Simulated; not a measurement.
# Te_N in GaN (F-43m), charge −1, part 2 of 2

One charge state (−1) of a substitutional impurity in GaN (F-43m), run in a cell of 54 host atoms with 1 N taken out and 1 Te put in.

Plane-wave PAW DFT, r2SCAN; relaxation and single points of a defect supercell at fixed charge in a uniform background.

So far: The structure; Relaxing the atoms, r2SCAN.

## (3) Single point

Level of this step: plane-wave PAW DFT, r2SCAN; single point of a charged defect supercell on the structure relaxed with r2SCAN; PAW set soft_1.

This run also reports how far each state near the gap is spread.

Contents of qm1.point/input.yaml:

```yaml
crystal:
  checkpoint: "../qm1.relax.run"
  host: checkpoint
total_charge: -1
basis:
  ecutwfc: 500
  xc_grid: 2
hamiltonian:
  xc: r2scan
  pseudopotentials: { kind: paw, paw: { folder: soft_1 } }
kpoints:
  mp_grid: { grid: [2, 2, 2], shift: [0.5, 0.5, 0.5] }
scf:
  occupations: { method: fixed }
  max_iter: 100
output:
  forces: true
  eigenvalues: true
  charged_corrections:
    epsilon: 6.0
    static_epsilon: 10.56
    defect_position: [0.416667, 0.416667, 0.416667]
  eigenstates: { localisation: true }
  populations: true
  band_densities: [{ bands: [v1, v1] }, { bands: [c1, c1] }]
  write_density: true
  write_potential: true
  volumetric_format: npy
checkpoint:
  read: "../qm1.relax.run"
  write: "../qm1.point.run"
  compress: false
  write_wavefunctions: false
  write_every: 100000
```

The run is started by

```sh
$ dft run input.yaml --threads 4 --pin off --max-ram 15073MiB --backend cpu --events-out ev --progress --plain --runs-dir out
```

Numbers of over 12 decimals in the logs are rounded to 6 here.

The program printed:

```text
[...]
crystal.checkpoint: the structure is that of <dir>, a `relax` run, at its step 13: its result, under r2scan at a charge of -1 e; 54 atoms read, 0 with a starting moment; crystal.structure_sha256 for this input is
[...]
Crystal: 54 atoms, lattice volume = 614.353 Å³
Basis set: ecut = 500 eV, 15593 PW (Γ), exchange–correlation on 144×144×144 points (8 copies of the dense FFT grid, shifted against one another)
Bands: 303, of which v1, the nominal top of the filled ones, is band 249 counted from 1 (248 counted from 0)
Symmetry: 1 space group operations
[...]
k-points: 4 of 8 (time reversal used)
[...]
Stability of the state it starts from, as read at its close in the unpolarized treatment: not read negative (Ritz values of 1 − χ₀K, real part plus size of imaginary part, from 1.1 to 1.9, by its mixing steps under no symmetry)
[...]
SCF iter   1: F=—  HF=-119351.579451 eV  |F-HF|=—  |Δ(HF+E_count)|=         —  Δρ=1.15e-6  dr2=7.39e-9  dr2_τ=4.71e-10  ethr=4.70e-12  ⟨swp⟩=3.0  Hψ=2991  notcnv=0
[...]
SCF iter   2: F=-119351.579451 eV  HF=-119351.579451 eV  |F-HF|=2.01e-9  |Δ(HF+E_count)|=   3.32e-9  Δρ=7.33e-7  dr2=3.25e-9  dr2_τ=5.89e-11  ethr=1.48e-12  ⟨swp⟩=7.0  Hψ=6617  notcnv=0
SCF 1 converged in 2 iterations: F = -119351.579451 eV  dr2 = 3.25e-9
[...]
SCF converged after 2 iterations
Free energy (F): -119351.579451 eV
[...]
Internal energy: -119351.579451 eV  (E = F + TS)
E sigma→0 (E₀):  -119351.579451 eV
Fermi energy:    12.835863 eV
[...]
--- Forces (eV/Å), atoms counted from 1 ---
  atom   1  Ga     0.00031320    -0.00352362    -0.00124725
  atom   2  N      0.00076333    -0.00069431     0.00157216
  [... 9 atoms left out ...]
  atom  12  N      0.00054900     0.00093528    -0.00259082
  [... 11 atoms left out ...]
  atom  24  N     -0.00263709     0.00055827    -0.00281584
  [... 2 atoms left out ...]
  atom  27  Ga     0.00102928    -0.00219574    -0.00258533
  atom  28  Te     0.00172909     0.00002369     0.00336656
  atom  29  Ga    -0.00029604    -0.00270431     0.00589298
  [... 2 atoms left out ...]
  atom  32  N      0.00090351    -0.00055479    -0.00119283
  atom  33  Ga    -0.00503394     0.00063250     0.00134883
  [... 6 atoms left out ...]
  atom  40  N     -0.00263734    -0.00191104    -0.00040287
  [... 3 atoms left out ...]
  atom  44  N     -0.00200873     0.00081895     0.00121698
  atom  45  Ga     0.00460446    -0.00186285    -0.00494820
  [... 9 atoms left out ...]
  max |Σ_I F_I| component: 5.15e-3 eV/Å
--- Charged-cell corrections in eV (Makov–Payne, q = -1.000 e, ε = 6.000 of the electrons, 10.560 with the ions) ---
[...]
E_corr1          = +0.407697  (monopole, q²α_M/2εL)
  F Makov-Payne    = n/a  (the rows are of the electrons' constant alone; dft place-levels tells what screens the charge)
[...]
--- Band table (eV) ---
[...]
[... further k-points left out ...]
--- Löwdin populations: 54 sites ---
  site symbol       q [e]
     0     Ga     12.1850
     1      N      5.8175
  [... 9 atoms left out ...]
    11      N      5.8243
  [... 11 atoms left out ...]
    23      N      5.8244
  [... 2 atoms left out ...]
    26     Ga     12.6039
    27     Te     15.5678
    28     Ga     12.4021
  [... 2 atoms left out ...]
    31      N      5.8243
    32     Ga     12.4022
  [... 6 atoms left out ...]
    39      N      5.8243
  [... 3 atoms left out ...]
    43      N      5.8243
    44     Ga     12.4021
  [... 9 atoms left out ...]
  spilling = 0.001842 (of n_electrons = 498.000000)
--- Band densities, each state counted as filled ---
  window                                       electrons  max residual (eV)  cut levels
  bands: [v1, v1]                               2.000000             1.6e-9           0
  bands: [c1, c1]                               2.000000             3.1e-5           0
```

Elapsed: 66 s, on 4 threads of Arm Neoverse V1, shared host; peak memory 4.4 GiB; 4.3 min of CPU time.

States next to the filling edge at the first k-point, on the run's own zero (eigenstates.tsv). The participation number counts the atoms that a state is spread over, of 54; bands count from 0.

| spin | band | energy (eV) | occupation | participation | largest share on | share |
| --- | --- | --- | --- | --- | --- | --- |
| both | 243 | 9.670 | 2.00 | 29.4 | Te28 | 0.05 |
| both | 244 | 9.671 | 2.00 | 29.5 | Te28 | 0.05 |
| both | 245 | 10.128 | 2.00 | 8.1 | Te28 | 0.27 |
| both | 246 | 10.326 | 2.00 | 12.4 | Te28 | 0.20 |
| both | 247 | 10.326 | 2.00 | 12.4 | Te28 | 0.20 |
| both | 248 | 12.414 | 2.00 | 23.6 | Ga27 | 0.14 |
| both | 249 | 13.209 | 0.00 | 37.1 | Ga27 | 0.09 |
| both | 250 | 14.343 | 0.00 | 34.3 | Ga45 | 0.08 |
| both | 251 | 14.345 | 0.00 | 34.7 | Ga33 | 0.09 |
| both | 252 | 14.372 | 0.00 | 48.6 | Ga1 | 0.03 |
| both | 253 | 14.802 | 0.00 | 40.8 | Ga35 | 0.05 |

Under r2SCAN at the first k-point of a 2×2×2 shifted mesh, the highest filled state is spread over 24 of 54 atoms, and the lowest empty one, 0.79 eV above it, is spread over 37 of 54 atoms.

Valence electrons by atom (Löwdin), nearest atoms first, with the excess over far atoms of the same element, which can also hold differences between inequivalent host sites (the log counts sites from 0):

```
atom  distance from the centre (Å)  electrons  excess
Te28                          0.20     15.568       -
Ga45                          2.32     12.402   0.208
Ga29                          2.32     12.402   0.208
Ga33                          2.33     12.402   0.208
Ga27                          2.70     12.604   0.409
 N40                          3.23      5.824   0.004
 N24                          3.23      5.824   0.004
 N44                          3.24      5.824   0.004
```

Smooth density of the highest filled band in the ac plane at fractional y = 0.417, through the centre, with atoms of N and Te within 0.45 Å of it.

Ten even steps from '0' (0.00 Å⁻³) to '9' (0.23 Å⁻³), each cell a mean:
```
000000000000000000000000000
000000000000000000000000000
000000000000000000000000000
000000000000000000000000000
000000000000000000000000000
000000000000000000000000000
000000000000000000000100000
000000000000000000000000000
000000000000000000000000000
000000000000000000000000000
000000000000000000000000000
000000000000000000000000000
000000000000000000000000000
036300000000000000000000000
039710000000000000000000000
001210000000000000000000000
000000000000000000000000000
000000000000000000000000000
000001100000000000000000000
000001100000000000000000000
023100000142000000000000000
016500000199100000000000000
011310000035000000000000000
000000000000000000000000000
```
Columns run along a (9.5 Å), rows up along c (9.5 Å). Atoms in or near the plane, at fractional coordinates: N at (0.08, 0.08), N at (0.07, 0.43), N at (0.08, 0.76), N at (0.43, 0.07), Te at (0.41, 0.41), N at (0.42, 0.76), N at (0.76, 0.08), N at (0.76, 0.42), N at (0.75, 0.75).

Smooth density of the lowest empty band in the ac plane at fractional y = 0.417, through the centre, with atoms of N and Te within 0.45 Å of it.

Values in units of 1e-2 Å⁻³, 13 rows by 16 columns, each cell a mean:
```
0.1 0.1 0.1 0.3 0.4 0.2 0.1 0.1 0.2 0.1 0.2 0.2 0.2 0.1 0.0 0.1
0.3 0.1 0.2 0.4 0.3 0.2 0.2 0.0 0.0 0.0 0.1 0.2 0.2 0.2 0.1 0.0
1.1 2.4 0.4 0.4 0.3 0.9 3.1 0.7 0.1 0.1 0.2 1.5 1.0 0.2 0.2 0.1
0.4 1.5 1.2 0.2 0.4 0.2 2.6 2.1 0.2 0.5 0.3 1.2 2.2 0.5 0.2 0.2
0.1 0.1 0.1 0.1 0.1 0.1 0.1 0.2 0.2 0.8 0.9 0.4 0.3 0.2 0.1 0.2
0.2 0.1 0.0 0.0 0.1 0.1 0.0 0.0 0.1 0.4 0.6 0.5 0.2 0.0 0.0 0.1
1.1 0.5 0.1 0.0 0.1 0.1 0.1 0.0 0.1 0.1 0.2 0.9 0.5 0.1 0.0 0.2
0.8 2.5 0.7 0.0 0.1 0.1 0.1 0.1 0.0 0.0 0.1 2.3 3.7 0.8 0.0 0.1
0.1 0.7 0.4 0.1 0.1 0.1 0.1 0.1 0.1 0.1 0.1 0.2 1.2 0.7 0.2 0.2
0.2 0.1 0.1 0.2 0.1 0.1 0.0 0.1 0.1 0.1 0.1 0.3 0.4 0.3 0.3 0.3
0.4 0.2 0.2 0.3 0.1 0.2 0.2 0.0 0.0 0.0 0.1 0.4 0.3 0.3 0.3 0.2
1.5 2.2 0.4 0.1 0.1 0.5 2.6 0.5 0.1 0.0 0.1 1.1 2.7 0.4 0.1 0.1
0.7 2.0 0.9 0.2 0.1 0.1 1.0 1.2 0.6 0.1 0.1 0.3 1.4 0.9 0.1 0.1
```
Columns run along a (9.5 Å), rows up along c (9.5 Å). Atoms in or near the plane, at fractional coordinates: N at (0.08, 0.08), N at (0.07, 0.43), N at (0.08, 0.76), N at (0.43, 0.07), Te at (0.41, 0.41), N at (0.42, 0.76), N at (0.76, 0.08), N at (0.76, 0.42), N at (0.75, 0.75).

Electrostatic potential energy in the ac plane at fractional y = 0.417, through the centre, with atoms of N and Te within 0.45 Å of it. With pseudopotentials it is smooth inside the atoms' cores, unlike the true potential.

Ten even steps from '_' (-39 eV) to '@' (14 eV), each cell a mean:
```
%%##@@@@@@@@%%##%%####@@@@@@@@##%%@@%%##%%@@@@@@##%%@@
####%%@@@@@@@@%%######@@@@@@@@@@####%%##%%@@@@@@@@####
####%%@@@@@@@@@@%%%%%%@@@@@@@@@@@@%%####%%@@@@@@@@@@%%
####%%@@@@@@@@@@@@%%##%%@@@@@@@@@@@@%%##%%@@@@@@@@@@@@
==..::##@@@@@@@@@@++..::**@@@@@@@@@@**::--##@@@@@@@@@@
++____::##%%##%%%%**..__..**@@@@@@@@**..__..##@@@@@@@@
%%==....**%%######%%++....++%%######%%==____++%%######
##%%##**%%%%########%%%%**##%%##%%%%##%%**++##%%##%%%%
%%##@@@@@@@@%%######%%@@@@@@@@####@@%%##@@@@@@@@##%%@@
####%%@@@@@@@@%%%%%%%%@@@@@@@@@@########%%@@@@@@@@####
##%%@@@@@@@@@@@@%%%%%%@@@@@@@@@@@@%%##%%%%@@@@@@@@@@%%
##**%%@@@@@@@@%%**====**%%@@@@@@@@@@%%##%%@@@@@@@@@@@@
--..::##@@@@@@##--==++====%%@@@@@@@@##::::**@@@@@@@@%%
++____--%%@@@@%%==++@@@@++++%%@@@@@@##..____**@@@@@@@@
%%==..::##@@@@@@##--%%@@%%--##%%%%%%%%++..__==%%%%##%%
##%%####%%%%%%%%%%**--++++--**%%######%%##++**%%######
%%##%%@@@@%%####%%%%##++====##%%%%######%%@@@@@@%%##%%
####%%@@@@%%######%%@@@@%%%%%%@@%%########%%@@@@@@%%##
####%%@@@@@@%%####%%@@@@@@@@@@@@@@@@%%####%%@@@@@@@@%%
%%%%@@@@@@@@@@@@%%@@@@@@@@@@@@@@@@@@%%%%%%@@@@@@@@@@@@
++--==%%@@@@@@@@@@##++++%%@@@@@@@@@@##----##@@@@@@@@@@
++____::%%@@%%%%@@##::__::##@@@@@@@@##..__..##@@@@@@@@
##--__..**%%######%%==____--%%######%%==____==%%######
####**==##%%##%%%%##%%++--==####%%%%##%%**==**%%##%%%%
```
Columns run along a (9.5 Å; values clipped at the 3rd and 97th percentile), rows up along c (9.5 Å). Atoms in or near the plane, at fractional coordinates: N at (0.08, 0.08), N at (0.07, 0.43), N at (0.08, 0.76), N at (0.43, 0.07), Te at (0.41, 0.41), N at (0.42, 0.76), N at (0.76, 0.08), N at (0.76, 0.42), N at (0.75, 0.75).

From the caveats of place-levels on the r2SCAN run of this state at a 2×2×2 shifted mesh, each cut to its opening words:

- charge −1: it parts from the run at its places by a charge that spreads by about 1.6 Å along one vector (1.3 Å or more is wide), by its potential at epsilon 6, taken for [...]
- charge −1: a band-filling correction moves a carrier to the host's band edge, which changes its energy by -1.066 eV
- charge −1: its alignment with the host at atomic sites is doubtful: the mean over the far sites moves by +0.1373 eV from their farther parts to their nearer, more than [...]

## (4) Results

```
charge                                                                 : −1
total moment                                                           : none, the run has no spin polarisation
energy gained in the first finished relaxation of this state as set up : 14.15 eV, from the randomly displaced start
largest displacement from the ideal sites                              : 0.74 Å
neighbours of Te28                                                     : Ga 2.40, Ga 2.40, Ga 2.40, Ga 2.50, N 3.11, N 3.11, N 3.11 Å
move of Te28 off its site                                              : 0.19 Å
highest filled state at the first k-point                              : spread over 24 of 54 atoms
lowest empty state at the first k-point                                : 0.79 eV above it, spread over 37 of 54 atoms
```

**Reading.** At charge −1 the cell relaxes by 14.15 eV from its start (a figure that depends in part on that start) in its first finished relaxation; after the last one (r2SCAN) atoms stand up to 0.74 Å from the ideal sites; at the first k-point the highest filled state is spread over 24 of 54 atoms and the lowest empty one lies 0.79 eV above it. place-levels (r2SCAN) holds charge −1 at 0 μB (lowest) and 2 μB (0.32 eV over the lowest), and puts (0/−1) at 2.96 eV (with band filling) above the valence top, with a gap of 2.17 eV. The energy fell by 14.148 eV from the randomly displaced start; against the sites as typed, Ga27 ends farthest off, by 0.74 Å, once the mean shift is taken out. Against a neutral run at the same places, place-levels reads the difference in charge as wide (1.62 Å where it is widest against the cell, wide from 1.35 Å); the carrier so read can be that of either run. Under r2SCAN at a 2×2×2 shifted mesh, the place-levels run that reads this state adds a band-filling term of -1.07 eV, which it does where it finds carriers beyond a band edge of the host. Limits: r2SCAN makes the gap too small and tends to spread out bound carriers; spin–orbit coupling, which can matter with heavy atoms, is left out.

[Logs are printed without paths, hosts, clocks, repeated set-up lines and the standing remarks that a program may print on its own settings, such as how far it seeks lower states.]

[Hosts, paths, dates, database ids (printed as entryN), source tags and the programs' standing remarks are cut or masked in the printed files.]

[A defect's name tells the site on which it was built; relaxed atoms can leave that site.]

[For some hosts the program warned that the k-mesh of the response run may be too coarse for force constants and the static dielectric constant; such warnings are not shown here.]
